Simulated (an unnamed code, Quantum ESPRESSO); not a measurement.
# CaHI (P4/nmm): what goes wrong in a phonon run

What do faulty inputs do to a phonon run on CaHI (P4/nmm)?

Program: Quantum ESPRESSO 7.5. Level of theory: DFT PBEsol, scalar-relativistic, plane waves, PseudoDojo norm-conserving pseudopotentials. Results are calculated unless marked as measured.

Most raw output is cut from this account.

## 1. The starting structure

It takes space group P4/nmm (No. 129, tetragonal). Conventional cell: a = 3.970 Å, b = 3.970 Å, c = 8.746 Å, α = 90.00°, β = 90.00°, γ = 90.00°. Ca has 4 H at 2.31 Å and 5 I at 3.21 to 3.93 Å and 8 Ca at 3.68 to 3.97 Å nearest. Nearest to H lie 4 Ca at 2.31 Å. Nearest to I lie 5 Ca at 3.21 to 3.93 Å and 4 H at 3.38 Å. Farther neighbours and most contacts between anions are not listed.

## 2. Self-consistent run for the response

The response is built on this ground state, so it is converged far tighter than an energy would need. With a gap, occupations are fixed, which also allows the response to an electric field.

scf.in reads:

```
&CONTROL
  calculation = 'scf'
  prefix      = 'x'
  outdir      = './tmp'
  pseudo_dir  = './pseudo'
  tprnfor     = .true.
  tstress     = .true.
/
&SYSTEM
  ibrav       = 0
  nat         = 6
  ntyp        = 3
  ecutwfc     = 64.0
  occupations = 'fixed'
  nbnd        = 20
/
&ELECTRONS
  conv_thr         = 1.0d-12
  mixing_beta      = 0.7
  electron_maxstep = 100
/
ATOMIC_SPECIES
 Ca     40.0780  Ca.upf
 H       1.0080  H.upf
 I     126.9045  I.upf
CELL_PARAMETERS angstrom
     3.969863663    0.000000000    0.000000000
     0.000000000    3.969863663    0.000000000
     0.000000000    0.000000000    8.745559538
ATOMIC_POSITIONS crystal
 Ca     0.000000000   0.500000000   0.136157797
 Ca     0.500000000   0.000000000   0.863842203
 H      0.000000000   0.000000000   0.000000000
 H      0.500000000   0.500000000   0.000000000
 I      0.000000000   0.500000000   0.686481348
 I      0.500000000   0.000000000   0.313518652
K_POINTS automatic
 6 6 2 0 0 0
```

Command:

```
$ OMP_NUM_THREADS=1 mpirun -n 8 pw.x -nk 8 -in scf.in > scf.out
```

Wall time 18 s (8 MPI ranks of Arm Neoverse V1, shared host).

Read from the output:

```yaml
volume_per_atom: 22.97 Å³
pressure: -0.05333 GPa
gap_on_the_k_mesh: 3.057 eV
```

The cell stands at -0.053 GPa, close enough for phonons.

## 3. Zone-centre response

At q = 0 one unit cell holds all displacements; symmetry groups them into irreducible representations that are solved one by one. The response to a field gives ε∞ and the Born charges, which polar modes need.

ph.in reads:

```
phonons
&INPUTPH
  prefix = 'x'
  outdir = './tmp'
  fildyn = 'g.dyn'
  tr2_ph = 1.0d-18
  epsil  = .true.
/
0.000000000 0.000000000 0.000000000
```

Command:

```
$ OMP_NUM_THREADS=1 mpirun -n 8 ph.x -nk 8 -in ph.in > ph.out
```

Wall time 11 min (8 MPI ranks); 90 min of CPU time.

This step gave:

```
miss of the charge sum rule                                       : 0.05216 e
largest acoustic frequency at the zone centre before the sum rule : -3.72 cm⁻¹
highest optical zone-centre mode (no LO-TO term)                  : 952.0 cm⁻¹
lowest optical zone-centre mode                                   : 57.27 cm⁻¹
mean high-frequency dielectric constant                           : 4.688
largest Born charge in size (third of the trace)                  : 2.142 e
```

Born charge (rows field, columns displacement), before the sum rule (e), principal values of the symmetric part by kind of site:

```
atom  atoms with these values    low  middle   high   mean
 Ca1                        2   1.82    2.30   2.30   2.14
  H3                        2  -0.98   -0.98  -0.89  -0.95
  I5                        2  -1.35   -1.35  -0.94  -1.21
```

In full for Ca1:

```
2.30 0.00 0.00
0.00 2.30 0.00
0.00 0.00 1.82
```

High-frequency dielectric tensor:

```
4.77 0.00 0.00
0.00 4.77 0.00
0.00 0.00 4.52
```

The acoustic modes at Γ come out as far as 3.7 cm⁻¹ from zero, where they should vanish, a small numerical error; the Born charges miss their sum rule by 0.052 e, too much: mesh or cutoff is short for the field response.

## 4. Self-consistent run for the response: a potential file that isn't there

scf.in: that of step 2 with these lines changed.

```diff
@@ -17,8 +17,8 @@
 &ELECTRONS
-  conv_thr         = 1.0d-12
+  conv_thr         = 1.0d-10
   mixing_beta      = 0.7
-  electron_maxstep = 100
+  electron_maxstep = 60
 /
 ATOMIC_SPECIES
- Ca     40.0780  Ca.upf
+ Ca     40.0780  Ca.UPF
  H       1.0080  H.upf
```

Command:

```
$ OMP_NUM_THREADS=1 mpirun -n 8 pw.x -nk 8 -in scf.in > scf.out
```

Elapsed: 0.52 s, on 8 MPI ranks.

The program refused the input: “Error in routine readpp (1): file ./pseudo/Ca.UPF not found”.

The fault: a potential file that isn't there.

File names are case-sensitive and are looked up in pseudo_dir.

## 5. Linear response at Γ: a prefix that no ground state has

It starts from a fresh copy of the ground state of step 2.

ph.in reads:

```
phonons
&INPUTPH
  prefix = 'y'
  outdir = './tmp'
  fildyn = 'b.dyn'
  tr2_ph = 1.0d-18
  epsil  = .true.
/
0.000000000 0.000000000 0.000000000
```

Command:

```
$ OMP_NUM_THREADS=1 mpirun -n 8 ph.x -nk 8 -in ph.in > ph.out
```

The job ended after 0.51 s (8 MPI ranks).

The program refused the input: “Error in routine read_xml_file (1): fatal error reading xml file”.

The fault: a prefix that no ground state has.

prefix and outdir have to be those of the pw.x run.

## 6. Summary of results

```
A potential file that isn't there (pw.x) : refused: Error in routine readpp (1): file ./pseudo/Ca.UPF not found
A prefix that no ground state has (ph.x) : refused: Error in routine read_xml_file (1): fatal error reading xml file
```

In words: An error message ends the chain for a potential file that isn't there and a prefix that no ground state has.

[Host names and launcher messages were left out of these logs when they were recorded.]

[Logs are printed without paths, hosts, clocks, repeated set-up lines and the standing remarks that a program may print on its own settings, such as how far it seeks lower states.]

[Hosts, paths, dates, database ids (printed as entryN), source tags and the programs' standing remarks are cut or masked in the printed files.]
